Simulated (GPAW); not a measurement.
Computed results, one entry a study.

```
Dielectric function and optical constants of KCl (Sylvite)
1.0
     0.00000    3.14647    3.14647
     3.14647    0.00000    3.14647
     3.14647    3.14647    0.00000
K Cl
1 1
Direct
  0.00000 0.00000 0.00000
  0.50000 0.50000 0.50000
# method: DFT, PBE, plane-wave PAW (GPAW data sets), scalar-relativistic, RPA, optical limit (and 2 further levels or steps)
# program: GPAW 26.7.0
# settings of one run: response mesh 10×10×10, line width 0.15 eV, local field cutoff 50 eV, cutoff 500 eV, RPA kernel
# cost: 3 runs, 1.9 min in all on 1 thread of Arm Neoverse V2, shared host (the runs of this entry)
# notes: Excitons and phonon-assisted transitions are missing; PBE gaps are as a rule too small, which pulls the onset down and ε∞ up. Distinct maxima of Im ε, read by a parabola through the highest points, lie at 7.53 eV (1.9), 8.02 eV (2.7), 11.09 eV (2.3) and 13.61 eV (0.81).
# electronic dielectric constant ε∞, mean over x, y and z (by symmetry where fewer were run) (RPA): 2.17
# main peak of Im epsilon, first axis: 8.02 eV
```

[Machine, clock and banner lines and Python warnings are left out of the logs.]

[Logs are printed without paths, hosts, clocks, repeated set-up lines and the standing remarks that a program may print on its own settings, such as how far it seeks lower states.]

[Hosts, paths, dates, database ids (printed as entryN), source tags and the programs' standing remarks are cut or masked in the printed files.]
